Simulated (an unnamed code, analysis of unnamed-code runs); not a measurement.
# Charge state +1 of V_Cl in AlClO (Pmmn)

How does the lattice of AlClO (Pmmn) respond to V_Cl at charge +1, and which states lie at the filling edge? The model is a cell of 48 host atoms with 1 Cl taken out.

Calculated with the unnamed code; plane-wave PAW DFT, LDA; relaxation and single points of a defect supercell at fixed charge in a uniform background.

### Step 1. The structure

The cell holds 47 atoms: 16 Al, 15 Cl and 16 O. Cell: a = 9.511 Å, b = 9.511 Å, c = 7.648 Å, α = 90.0°, β = 90.0°, γ = 81.7°. It derives from AlClO (space group Pmmn). Nearest the centre at fractional (0.500, 0.500, 0.675): Al14 at 2.28 Å, Al25 at 2.28 Å, O46 at 2.87 Å, Cl18 at 3.11 Å, Cl30 at 3.11 Å, O22 at 3.17 Å, O45 at 3.17 Å, O33 at 3.17 Å. The cell carries charge +1.

Structure file:

```xyz
47
Lattice="6.2236 7.1927 0.0000 -6.2236 7.1927 0.0000 0.0000 0.0000 7.6475" Properties=species:S:1:pos:R:3 pbc="T T T"
Al   -1.5559    3.5963    6.8302
Al    1.5559    3.5963    6.8302
Al    0.0000    1.7982    0.8173
Al    0.0000    5.3945    0.8173
Cl    0.0000    0.0000    5.1658
Cl    0.0000    3.5963    5.1658
Cl   -1.5559    1.7982    2.4817
Cl    1.5559    1.7982    2.4817
O    -1.5559    1.7982    7.2636
O     1.5559    1.7982    7.2636
O     0.0000    0.0000    0.3839
O     0.0000    3.5963    0.3839
Al   -4.6677    7.1927    6.8302
Al   -1.5559    7.1927    6.8302
Al   -3.1118    5.3945    0.8173
Al   -3.1118    8.9908    0.8173
Cl   -3.1118    3.5963    5.1658
Cl   -3.1118    7.1927    5.1658
Cl   -4.6677    5.3945    2.4817
Cl   -1.5559    5.3945    2.4817
O    -4.6677    5.3945    7.2636
O    -1.5559    5.3945    7.2636
O    -3.1118    3.5963    0.3839
O    -3.1118    7.1927    0.3839
Al    1.5559    7.1927    6.8302
Al    4.6677    7.1927    6.8302
Al    3.1118    5.3945    0.8173
Al    3.1118    8.9908    0.8173
Cl    3.1118    3.5963    5.1658
Cl    3.1118    7.1927    5.1658
Cl    1.5559    5.3945    2.4817
Cl    4.6677    5.3945    2.4817
O     1.5559    5.3945    7.2636
O     4.6677    5.3945    7.2636
O     3.1118    3.5963    0.3839
O     3.1118    7.1927    0.3839
Al   -1.5559   10.7890    6.8302
Al    1.5559   10.7890    6.8302
Al    0.0000    8.9908    0.8173
Al    0.0000   12.5872    0.8173
Cl    0.0000   10.7890    5.1658
Cl   -1.5559    8.9908    2.4817
Cl    1.5559    8.9908    2.4817
O    -1.5559    8.9908    7.2636
O     1.5559    8.9908    7.2636
O     0.0000    7.1927    0.3839
O     0.0000   10.7890    0.3839
```

Known beforehand: the electronic dielectric constant, (3.43, 2.94, 3.12), and the static one, (9.45, 5.08, 4.65), computed on the host (DFPT, PBEsol, on the LDA cell), and a cell off the functional's own equilibrium shifts the ionic part.

The cell's shortest repeat is 7.6 Å.

### Step 2. Relaxation, LDA

Each atom starts 0.08 Å or so off its site in a random direction: a symmetric start keeps its symmetry, and would miss off-centre moves and Jahn–Teller distortions. Forces are taken at the zone centre alone. The cell holds 1 electron fewer than the neutral one, with a uniform background that keeps it neutral on the whole.

The input, qp1.relax_smeared/input.yaml:

```yaml
crystal:
  lattice:
    - [3.11178841, 3.59633471, 0.0]
    - [-3.11178841, 3.59633471, 0.0]
    - [0.0, 0.0, 7.64751204]
  atoms:
    - { symbol: Al, position: [0.25, 0.75, 0.89312455] }
    - { symbol: Al, position: [0.75, 0.25, 0.89312455] }
    - { symbol: Al, position: [0.25, 0.25, 0.10687545] }
    - { symbol: Al, position: [0.75, 0.75, 0.10687545] }
    - { symbol: Cl, position: [0.0, 0.0, 0.67548532] }
    - { symbol: Cl, position: [0.5, 0.5, 0.67548532] }
    - { symbol: Cl, position: [0.0, 0.5, 0.32451468] }
    - { symbol: Cl, position: [0.5, 0.0, 0.32451468] }
    - { symbol: O, position: [0.0, 0.5, 0.9498004] }
    - { symbol: O, position: [0.5, 0.0, 0.9498004] }
    - { symbol: O, position: [0.0, 0.0, 0.0501996] }
    - { symbol: O, position: [0.5, 0.5, 0.0501996] }
  supercell: [2, 2, 1]
  defects: [{ vacancy: 40 }]
total_charge: 1
basis:
  ecutwfc: 420
  xc_grid: 2
hamiltonian:
  xc: lda
kpoints:
  mp_grid: { grid: [1, 1, 1] }
scf:
  occupations: { method: fermi_dirac, width: 0.01 }
  max_iter: 100
output:
  forces: true
  charged_corrections: { epsilon: [3.43, 2.94, 3.12], static_epsilon: [9.45, 5.08, 4.65] }
relax:
  f_tol: 0.01
  max_steps: 80
  random_displacement: { amplitude: 0.08, seed: 7 }
checkpoint:
  write: "../qp1.relax_smeared.run"
  compress: false
  write_wavefunctions: true
  write_every: 100000
```

Command:

```console
$ dft run input.yaml --threads 4 --pin off --max-ram 7536MiB --backend cpu --events-out ev --progress --plain --runs-dir out
```

Numbers of over 12 decimals in the logs are rounded to 6 here.

Output:

```text
[... repeated set-up lines and file paths are left out, and long positions are rounded to six places ...]
Engine: dft, x86_64-unknown-linux-gnu
Pseudopotentials: kind: paw
Pseudopotential: Al, paw, valence charge 3, recommended cutoff 420 eV (normal), Al.paw
Pseudopotential: Cl, paw, valence charge 7, recommended cutoff 420 eV (normal), Cl.paw
Pseudopotential: O, paw, valence charge 6, recommended cutoff 420 eV (normal), O.paw
Functional definition: SPW92
  exchange = slater_x
  correlation = pw_c
Crystal: 47 atoms, lattice volume = 684.668 Å³
Basis set: ecut = 420 eV, 13393 PW (Γ), exchange–correlation on 128×128×108 points (8 copies of the dense FFT grid, shifted against one another)
Bands: 171, of which v1, the nominal top of the filled ones, is band 124 counted from 1 (123 counted from 0)
Symmetry: 1 space group operations
k-points: 1
Non-local potential: Al, projectors of the file, l = 0: 2, l = 1: 2, l = 2: 1
Non-local potential: Cl, projectors of the file, l = 0: 2, l = 1: 2, l = 2: 2
Non-local potential: O, projectors of the file, l = 0: 2, l = 1: 2, l = 2: 1
PAW form: soft (Blöchl's): semilocal exchange-correlation on the pseudo side does not see the compensation charge
PAW frozen core: Al, regenerated for the run's functional, and the local potential with it (the file was generated under x = pbe(κ = 0.804, μ = 0.219515), c = pbe(β = 0.066725))
PAW frozen core: Cl, regenerated for the run's functional, and the local potential with it (the file was generated under x = pbe(κ = 0.804, μ = 0.219515), c = pbe(β = 0.066725))
PAW frozen core: O, regenerated for the run's functional, and the local potential with it (the file was generated under x = pbe(κ = 0.804, μ = 0.219515), c = pbe(β = 0.066725))
PAW one-centre angular grid: Al, 110 points (default); XC on 64 Gauss nodes
PAW one-centre angular grid: Cl, 110 points (default); XC on 64 Gauss nodes
PAW one-centre angular grid: O, 110 points (default); XC on 64 Gauss nodes
Initial density: superposition of atomic densities (neutral atoms scaled as one to the charged cell's electrons: chi_scale 0, normalization atom), corrected by the library's trained network
Initial wavefunctions: pseudopotential atomic-orbital guess
Functional: x = slater, c = lda
SCF iter   1: F=—  HF=-32829.729040 eV  |F-HF|=—  |Δ(HF+E_count)|=         —  Δρ=7.74e-3  dr2=1.25e0  ethr=1.77e-3  ⟨swp⟩=8.0  Hψ=904  notcnv=0  defer=18
preconditioner: auto → Resta (q_TF=auto, 2.303 Å⁻¹)  ε∞=3.4  [insulator: Δε(μ)=3.253 eV  Ē_g=14.511 eV  σ=0.010 eV  W_gap=1.00  n_scr=148 (ndim 8)  ℏωp=22.3 eV  f_vac=0.046  D(μ)=0.00/eV (n_scr^D=0)  ε∞_Penn≈3.4]
SCF iter   2: F=—  HF=-32829.417810 eV  |F-HF|=—  |Δ(HF+E_count)|=   3.11e-1  Δρ=4.23e-3  dr2=3.51e-1  ethr=5.02e-4  ⟨swp⟩=3.0  Hψ=205  notcnv=0  defer=40
SCF iter   3: F=—  HF=-32829.317302 eV  |F-HF|=—  |Δ(HF+E_count)|=   1.01e-1  Δρ=1.90e-3  dr2=3.44e-2  ethr=1.41e-4  ⟨swp⟩=4.0  Hψ=239  notcnv=0  defer=40
SCF iter   4: F=—  HF=-32829.314249 eV  |F-HF|=—  |Δ(HF+E_count)|=   3.05e-3  Δρ=1.47e-3  dr2=1.33e-2  ethr=1.39e-5  ⟨swp⟩=3.0  Hψ=269  notcnv=0  defer=40
SCF iter   5: F=—  HF=-32829.312751 eV  |F-HF|=—  |Δ(HF+E_count)|=   1.50e-3  Δρ=3.52e-4  dr2=9.97e-4  ethr=5.36e-6  ⟨swp⟩=3.0  Hψ=263  notcnv=0  defer=40
SCF iter   6: F=—  HF=-32829.313568 eV  |F-HF|=—  |Δ(HF+E_count)|=   8.16e-4  Δρ=1.83e-4  dr2=2.17e-4  ethr=4.02e-7  ⟨swp⟩=2.0  Hψ=302  notcnv=0  defer=40
SCF iter   7: F=—  HF=-32829.313634 eV  |F-HF|=—  |Δ(HF+E_count)|=   6.63e-5  Δρ=7.43e-5  dr2=3.97e-5  ethr=8.77e-8  ⟨swp⟩=2.0  Hψ=256  notcnv=0  defer=40
SCF iter   8: F=—  HF=-32829.313657 eV  |F-HF|=—  |Δ(HF+E_count)|=   2.27e-5  Δρ=1.73e-5  dr2=3.57e-6  ethr=1.60e-8  ⟨swp⟩=2.0  Hψ=243  notcnv=0  defer=40
SCF iter   9: F=-32829.313662 eV  HF=-32829.313662 eV  |F-HF|=1.13e-7  |Δ(HF+E_count)|=   5.19e-6  Δρ=1.16e-5  dr2=8.73e-7  ethr=1.01e-9  ⟨swp⟩=4.0  Hψ=513  notcnv=0
SCF 1 converged in 9 iterations: F = -32829.313662 eV  dr2 = 8.73e-7
  greatest PAW one-centre occupation: 0.900 electrons in one spin orbital (limit 2), on the Cl atom at site 19 (counted from 0), in its partial waves of l = 0
relax step   1: F+E_penalty+E_count = -32829.31366161 eV  Δ(F+E_penalty+E_count) = +0.000e0 eV  max|allowed force component| = 2.975e0 eV/Å  Δτ_max = 0.0000 Å  (9 SCF iters, dr2 threshold 2.50e-6 eV, accepted)
[... the SCF cycles and remarks between the steps are left out from here to the last step ...]
relax step   2: F+E_penalty+E_count = -32831.24205280 eV  Δ(F+E_penalty+E_count) = -1.928e0 eV  max|allowed force component| = 1.608e0 eV/Å  Δτ_max = 0.1547 Å  (6 SCF iters, dr2 threshold 1.00e-4 eV, accepted)
relax step   3: F+E_penalty+E_count = -32832.01113253 eV  Δ(F+E_penalty+E_count) = -7.691e-1 eV  max|allowed force component| = 8.459e-1 eV/Å  Δτ_max = 0.2000 Å  (7 SCF iters, dr2 threshold 1.00e-4 eV, accepted)
relax step   4: F+E_penalty+E_count = -32832.15574901 eV  Δ(F+E_penalty+E_count) = -1.446e-1 eV  max|allowed force component| = 1.128e-1 eV/Å  Δτ_max = 0.0716 Å  (5 SCF iters, dr2 threshold 1.00e-4 eV, accepted)
relax step   5: F+E_penalty+E_count = -32832.15951279 eV  Δ(F+E_penalty+E_count) = -3.764e-3 eV  max|allowed force component| = 1.544e-2 eV/Å  Δτ_max = 0.0095 Å  (5 SCF iters, dr2 threshold 7.96e-7 eV, accepted)
SCF iter   1: F=—  HF=-32832.159415 eV  |F-HF|=—  |Δ(HF+E_count)|=         —  Δρ=1.13e-4  dr2=8.27e-5  ethr=5.95e-7  ⟨swp⟩=4.0  Hψ=409  notcnv=0  defer=41
SCF iter   2: F=—  HF=-32832.159683 eV  |F-HF|=—  |Δ(HF+E_count)|=   2.68e-4  Δρ=5.61e-5  dr2=2.03e-5  ethr=3.34e-8  ⟨swp⟩=2.0  Hψ=288  notcnv=0  defer=41
SCF iter   3: F=—  HF=-32832.159676 eV  |F-HF|=—  |Δ(HF+E_count)|=   6.47e-6  Δρ=2.23e-5  dr2=2.57e-6  ethr=8.18e-9  ⟨swp⟩=2.0  Hψ=238  notcnv=0  defer=41
SCF iter   4: F=—  HF=-32832.159676 eV  |F-HF|=—  |Δ(HF+E_count)|=   6.36e-7  Δρ=5.52e-6  dr2=1.93e-7  ethr=1.04e-9  ⟨swp⟩=2.0  Hψ=249  notcnv=0  defer=41
SCF iter   5: F=-32832.159676 eV  HF=-32832.159676 eV  |F-HF|=8.12e-9  |Δ(HF+E_count)|=   3.83e-8  Δρ=1.43e-6  dr2=1.90e-8  ethr=4.03e-11  ⟨swp⟩=4.0  Hψ=515  notcnv=0
SCF 6 converged in 5 iterations: F = -32832.159676 eV  dr2 = 1.90e-8
relax step   6: F+E_penalty+E_count = -32832.15967581 eV  Δ(F+E_penalty+E_count) = -1.630e-4 eV  max|allowed force component| = 3.932e-3 eV/Å  Δτ_max = 0.0038 Å  (5 SCF iters, accepted)
NSCF: frozen V_eff on 1 k-points
the band table was solved once a step of the walk had ended and its energy, with any forces and stress, was formed, with the checks that follow a solve (922 applications of the Hamiltonian). They found nothing against the state; [...]
SCF converged after 5 iterations
Free energy (F): -32832.159676 eV
Harris-Foulkes:  -32832.159676 eV  (|F-HF|=8.12e-9)
Internal energy: -32832.159676 eV  (E = F + TS)
E sigma→0 (E₀):  -32832.159676 eV
Fermi energy:    6.111101 eV
--- Per-component energies (eV) ---
  E_band       = -540.729626
  E_kinetic    = 5693.247747
  E_local      = -13705.615469  (includes V_loc(G=0)·N_el)
  E_nonlocal   = 1406.772391
  E_hartree    = 5261.280378
  E_xc         = -3407.324870
  E_vxc        = -3821.307462  (∫ρ·V_xc dr)
  E_paw        = -18834.729342  (= ΣΔE_a)
  E_vpaw       = -636.431006  (= ΣTr[D̂ρ^β])
  E_aug_tail   = 0.042350  (compensation charges beyond the density's cutoff)
  E_ewald      = -9251.132445
  E_core_change = 5.299584  (= ΣΔE_core)
  E_smearing   = -0.000000  (= −TS)
  E_closure    = 0.000000  (closes the sum)
  E_deformation_potential = 12.957417  (in the stress; not in F)
  Σ components = -32832.159676   (vs F -32832.159676, Δ=0.00e0)
--- Forces (eV/Å), atoms counted from 1 ---
  atom   1  Al     0.00035574    -0.00066218     0.00071098
  atom   2  Al    -0.00024236    -0.00022438     0.00017798
  [... 11 atoms left out ...]
  atom  14  Al    -0.00054444     0.00054085     0.00162967
  [... 3 atoms left out ...]
  atom  18  Cl     0.00058311    -0.00002877     0.00020782
  [... 1 atom left out ...]
  atom  20  Cl     0.00123286    -0.00051131    -0.00016878
  [... 1 atom left out ...]
  atom  22  O      0.00003542    -0.00078878    -0.00080549
  [... 2 atoms left out ...]
  atom  25  Al     0.00024237     0.00023098     0.00179118
  [... 4 atoms left out ...]
  atom  30  Cl    -0.00082461    -0.00029725    -0.00015245
  [... 2 atoms left out ...]
  atom  33  O     -0.00041230    -0.00032589    -0.00078460
  [... 10 atoms left out ...]
  atom  44  O      0.00019738     0.00053742    -0.00067050
  atom  45  O     -0.00006184     0.00026040    -0.00079000
  atom  46  O      0.00004958     0.00031744     0.00393220
  [... 1 atom left out ...]
  max |Σ_I F_I| component: 1.41e-5 eV/Å
--- Charged-cell corrections in eV (Makov–Payne, q = +1.000 e, ε = [9.450, 5.080, 4.650]) ---
  F (periodic)     = -32832.159676  (uncorrected; the corrections below are reported, never added to it)
  E_corr1          = +0.384927  (monopole, q²α_M/2ε̄L, of the cell on which ε is isotropic)
  F Makov-Payne    = -32831.774749  (F + E_corr1; no measured alignment; for a localised charge, not one spread in a band: unchecked)
  no potential alignment in this run, which stands beside a crystal: run the host's input off dft write-host-input, and read the two finished runs by dft place-levels (neither reads a slab, a wire or a sheet, whose cell leaves a vacuum)
--- Band table (eV) ---
  k-point 0: bands = ["-15.4254", "-14.7201", "-14.7076", "-14.5196", [... 163 left out ...] "13.8008", "13.9026", "14.0245", "14.0309"]
--- Relaxed structure (6 steps of the walk, 6 accepted, 0 SCFs on fresh bases) ---
  F+E_penalty+E_count = -32832.15967581 eV   max|allowed force component| = 3.932e-3 eV/Å
  atoms:
    - { symbol: Al, position: [0.123927, 0.374410, 0.889248] }
    - { symbol: Al, position: [0.375264, 0.123057, 0.889254] }
    [... 11 atoms left out ...]
    - { symbol: Al, position: [0.363982, 0.634311, 0.912264] }
    [... 3 atoms left out ...]
    - { symbol: Cl, position: [0.263264, 0.735035, 0.674820] }
    [... 1 atom left out ...]
    - { symbol: Cl, position: [0.253312, 0.499757, 0.321173] }
    [... 1 atom left out ...]
    - { symbol: O, position: [0.248383, 0.500564, 0.949153] }
    [... 2 atoms left out ...]
    - { symbol: Al, position: [0.635177, 0.363126, 0.912256] }
    [... 4 atoms left out ...]
    - { symbol: Cl, position: [0.735915, 0.262410, 0.674816] }
    [... 2 atoms left out ...]
    - { symbol: O, position: [0.501433, 0.247514, 0.949137] }
    [... 10 atoms left out ...]
    - { symbol: O, position: [0.497724, 0.749919, 0.949173] }
    - { symbol: O, position: [0.750783, 0.496870, 0.949169] }
    - { symbol: O, position: [0.499580, 0.498715, 0.023218] }
    [... 1 atom left out ...]
```

It took 8.8 s on 4 threads of Intel Xeon Platinum 8488C (Sapphire Rapids), shared host; peak memory 0.8 GiB.

The steps of the relaxation:

```csv
step,energy less that of the first step (eV),largest force component (eV/Å)
1,0.0000,2.9745
2,-1.9284,1.6080
3,-2.6975,0.8459
4,-2.8421,0.1128
5,-2.8459,0.0154
6,-2.8460,0.0039
```

The atoms that moved most (Å, from the sites as typed, ahead of the random displacement, the mean shift of all atoms taken out):

```csv
atom,dx,dy,dz,length
Al14,-0.132,0.000,0.152,0.202
Al25,0.132,0.000,0.152,0.201
O46,0.000,0.000,-0.200,0.200
Cl18,0.170,0.000,0.001,0.170
Cl30,-0.170,0.000,0.001,0.170
Cl41,0.000,-0.072,-0.019,0.075
Cl6,0.000,0.072,-0.020,0.074
O24,-0.048,0.000,0.052,0.071
```

The largest force component ends at 0.0039 eV/Å, within the tolerance of 0.01 eV/Å. The energy fell by 2.85 eV, counted from the randomly displaced start.

The atoms nearest to the centre after the run:

```csv
atom,distance (Å)
Al14,2.472
Al25,2.479
O46,2.659
Cl18,2.936
Cl30,2.947
O44,3.165
O45,3.170
O22,3.179
O33,3.184
```

[end of part 1 of 2]

[Logs are printed without paths, hosts, clocks, repeated set-up lines and the standing remarks that a program may print on its own settings, such as how far it seeks lower states.]

[Hosts, paths, dates, database ids (printed as entryN), source tags and the programs' standing remarks are cut or masked in the printed files.]

[A defect's name tells the site on which it was built; relaxed atoms can leave that site.]

[For some hosts the program warned that the k-mesh of the response run may be too coarse for force constants and the static dielectric constant; such warnings are not shown here.]
